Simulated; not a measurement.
# Cost against accuracy in the optics of KZnF3, part 2 of 2

How far do the settings move the optical read-outs of KZnF3?

DFT, PBE, plane-wave PAW, default files, scalar-relativistic, independent-particle optical response without local fields.

So far, electronic dielectric constant ε∞, mean over x, y and z (by symmetry where fewer were run): step 2 (spectrum, PBE, no local fields) 2.47; step 4 (static response on the run's mesh, 4×4×4, PBE, local fields) 2.39.

## 6. Denser mesh, 9×9×9 (continued)

The Im ε has structure finer than the step of the table below, so its rows give means over 0.5 eV, whole bins alone (the curve runs from 0 to 25 eV). Peaks (eV: height): base run 7.80: 1.66, 11.10: 1.92, 13.05: 2.53, 15.30: 2.09, 21.70: 5.55, 23.20: 1.61; denser mesh, 9×9×9 7.80: 1.66, 11.10: 1.92, 13.05: 2.52, 15.30: 2.09, 21.70: 5.55, 23.20: 1.61.

The runs together. Im ε against photon energy; means over each step:

```csv
photon energy (eV),base run,"denser mesh, 9×9×9"
5.0,1.4e-5,1.4e-5
5.5,0.0542,0.0540
6.0,0.528,0.528
6.5,0.928,0.928
7.0,1.19,1.19
7.5,1.45,1.44
8.0,1.42,1.42
8.5,1.24,1.24
9.0,0.981,0.980
9.5,0.910,0.910
10.0,0.916,0.915
10.5,1.19,1.19
11.0,1.81,1.81
11.5,1.52,1.52
12.0,0.853,0.853
12.5,0.980,0.980
13.0,2.16,2.15
13.5,1.70,1.70
14.0,1.41,1.41
14.5,1.21,1.21
15.0,1.71,1.71
15.5,1.85,1.85
16.0,1.51,1.51
16.5,1.49,1.49
17.0,1.42,1.42
17.5,1.06,1.06
18.0,0.872,0.872
18.5,0.959,0.959
19.0,0.912,0.912
19.5,1.56,1.56
20.0,2.14,2.14
20.5,1.93,1.93
21.0,2.05,2.05
21.5,4.20,4.20
22.0,3.55,3.55
22.5,1.06,1.06
23.0,1.22,1.22
23.5,1.37,1.37
24.0,1.14,1.14
24.5,0.732,0.732
```

ε∞ stays at 2.47, the least direct gap stays at 5.69 eV, the onset stays at 5.69 eV and the main peak stays at 21.7 eV, at about the same cost.

## 7. Sum at the mesh points, shifted, 6×6×6

Without k·p interpolation the sum runs over the mesh points alone, as most programs do it; it is cheaper and noisier.

File input.yaml:

```yaml
crystal:
  lattice:
    - [4.05, 0.0, 0.0]
    - [0.0, 4.05, 0.0]
    - [0.0, 0.0, 4.05]
  atoms:
    - { symbol: Zn, position: [0.5, 0.5, 0.5] }
    - { symbol: K, position: [0.0, 0.0, 0.0] }
    - { symbol: F, position: [0.5, 0.0, 0.5] }
    - { symbol: F, position: [0.0, 0.5, 0.5] }
    - { symbol: F, position: [0.5, 0.5, 0.0] }
kpoints:
  mp_grid: { grid: [6, 6, 6] }
scf:
  occupations: { method: fixed }
hamiltonian:
  xc: pbe
  pseudopotentials: { kind: paw }
output:
  optics:
    e_range: [0, 25]
    de: 0.05
    sigma: 0.2
    nscf_kmesh: { grid: [6, 6, 6], shift: [0.5, 0.5, 0.5] }
    kdotp_interpolation: "off"
    bands: auto
```

Started as:

```console
dft run input.yaml --threads 2 --pin off --max-ram 5120MiB --backend cpu --events-out ev --progress --plain --runs-dir out
```

Numbers of over 12 decimals in the logs are rounded to 6 here.

What it wrote:

```text
[...]
Crystal: 5 atoms, lattice volume = 66.430 Å³
Basis set: ecut = 420 eV, 1309 PW (Γ)
Bands: 26, of which v1, the nominal top of the filled ones, is band 21 counted from 1 (20 counted from 0)
[...]
k-points: 20 of 216
[...]
SCF 1 converged in 10 iterations: F = -7286.257348 eV  dr2 = 2.22e-13
[...]
SCF converged after 10 iterations
Free energy (F): -7286.257348 eV
[...]
Fermi energy:    4.220947 eV
[...]
(head of the table of spectra)
# eps_inf(xx yy zz) = 2.466677 2.466677 2.466677
# eps_inf_bands = all
# eps_inf_summed_bands(xx yy zz) = 2.426710 2.426710 2.426710
# eps_inf_completed(xx yy zz) = 2.466677 2.466677 2.466677
# k_sum = mesh_points (output.optics.kdotp_interpolation: off)
# eps_inf_relative_error = 0.0046
# f_sum_n_eff(xx yy zz) = 25.204454 25.204454 25.204454 of n_electrons = 42.000000
# f_sum_n_eff_momentum_only(xx yy zz) = 20.293787 20.293787 20.293787
# n_bands = 89
# n_bands_set_by = photon_energy
# valid_up_to_ev = 54.844937
# evaluated_top_ev = 83.950000
# all_electron_strengths = true
# band_completion = completed
# lanczos_steps = 5
# wanted_up_to_ev = 38.383340
```

It took 5.6 s on 2 threads of Arm Neoverse V2, shared host; peak memory 0.33 GiB.

This step gave:

```
least direct gap on the mesh : 5.998 eV
spectra valid up to          : 54.8449 eV
electrons in the f-sum       : 25.20
```

The sum runs over mesh points 0.26 Å⁻¹ apart with no interpolation, so peaks are partly noise of the mesh and static values carry its error.

The Im ε has structure finer than the step of the table below, so its rows give means over 1 eV, whole bins alone (the curve runs from 0 to 25 eV). Peaks (eV: height): base run 7.8: 1.66, 11.1: 1.92, 13.1: 2.53, 15.3: 2.09, 21.7: 5.55, 23.2: 1.61; sum at the mesh points, shifted, 6×6×6 6.8: 1.92, 7.7: 2.16, 10.9: 2.16, 13.1: 2.52, 15.4: 2.04, 19.9: 2.31, 21.7: 5.41.

The runs together. Im ε against photon energy; means over each step:

```
photon energy (eV)  base run  sum at the mesh points, shifted, 6×6×6
                 4         0                                       0
                 5   0.00133                                  7.4e-5
                 6     0.502                                   0.424
                 7      1.19                                    1.20
                 8      1.38                                    1.45
                 9      1.04                                    1.06
                10     0.961                                   0.932
                11      1.66                                    1.65
                12     0.970                                    1.00
                13      1.81                                    1.80
                14      1.41                                    1.42
                15      1.67                                    1.60
                16      1.56                                    1.62
                17      1.37                                    1.34
                18     0.921                                   0.895
                19      1.01                                    1.03
                20      2.04                                    2.04
                21      2.29                                    2.36
                22      3.37                                    3.33
                23      1.19                                    1.16
                24      1.09                                    1.13
```

ε∞ stays at 2.47 and the least direct gap goes from 5.69 to 6.00 eV, in 17 % of the base run's time.

## 8. Cost and result

Missteps, static runs and runs along another axis are left out of this table.

Times are for 2 threads of Arm Neoverse V2, shared host. The runs compared:

```csv
no.,run,least direct gap on the mesh (eV),"electronic dielectric constant ε∞, mean over x, y and z (by symmetry where fewer were run)",time,memory (GiB)
1,spectrum,5.689,2.467,33 s,0.73
2,"cutoff, 700 eV",5.688,2.467,44 s,0.85
3,"coarser mesh, 4×4×4",5.689,2.468,15 s,0.6
4,"denser mesh, 9×9×9",5.689,2.467,30 s,0.84
5,"sum at the mesh points, shifted, 6×6×6 (k not converged)",5.998,2.467,5.6 s,0.33
```

## 9. Results

```yaml
electronic_dielectric_constant_eps_infinity_mean_over_x_y_and_z_by_symmetry_where_fewer_were_run_independent_particles: 2.47
absorption_onset_first_axis_alpha_over_1e4_cm_minus1_or_the_direct_gap_if_that_lies_higher: 5.69 eV
main_peak_of_im_epsilon_first_axis: 21.7 eV
electronic_dielectric_constant_eps_infinity_mean_over_x_y_and_z_by_symmetry_where_fewer_were_run_static_response_on_the_run_s_mesh_4x4x4: 2.39
```

What this shows: ε∞ changes by under 1 % in “sum at the mesh points, shifted, 6×6×6”, “coarser mesh, 4×4×4”, “denser mesh, 9×9×9” and “cutoff, 700 eV”. Lines 0.2 eV wide carry a tail of absorption under the direct gap, past the threshold already at 5.59 eV. With local fields and the functional's kernel the static response is 2.39 against 2.47 for independent particles (-3 %). Across the runs of step 8 the least direct gap on the mesh runs from 5.69 eV (cutoff, 700 eV) to 6.00 eV (sum at the mesh points, shifted, 6×6×6 (k not converged)), while the wall time spans a factor of 7.8. In the base spectrum excitons and phonon-assisted transitions are missing, and so are local fields; PBE gaps are as a rule too small, which pulls the onset down and ε∞ up. In the base run ε includes the program's bounded estimate of what the bands above those summed add.

[Logs are printed without paths, hosts, clocks, repeated set-up lines and the standing remarks that a program may print on its own settings, such as how far it seeks lower states.]

[Hosts, paths, dates, database ids (printed as entryN), source tags and the programs' standing remarks are cut or masked in the printed files.]
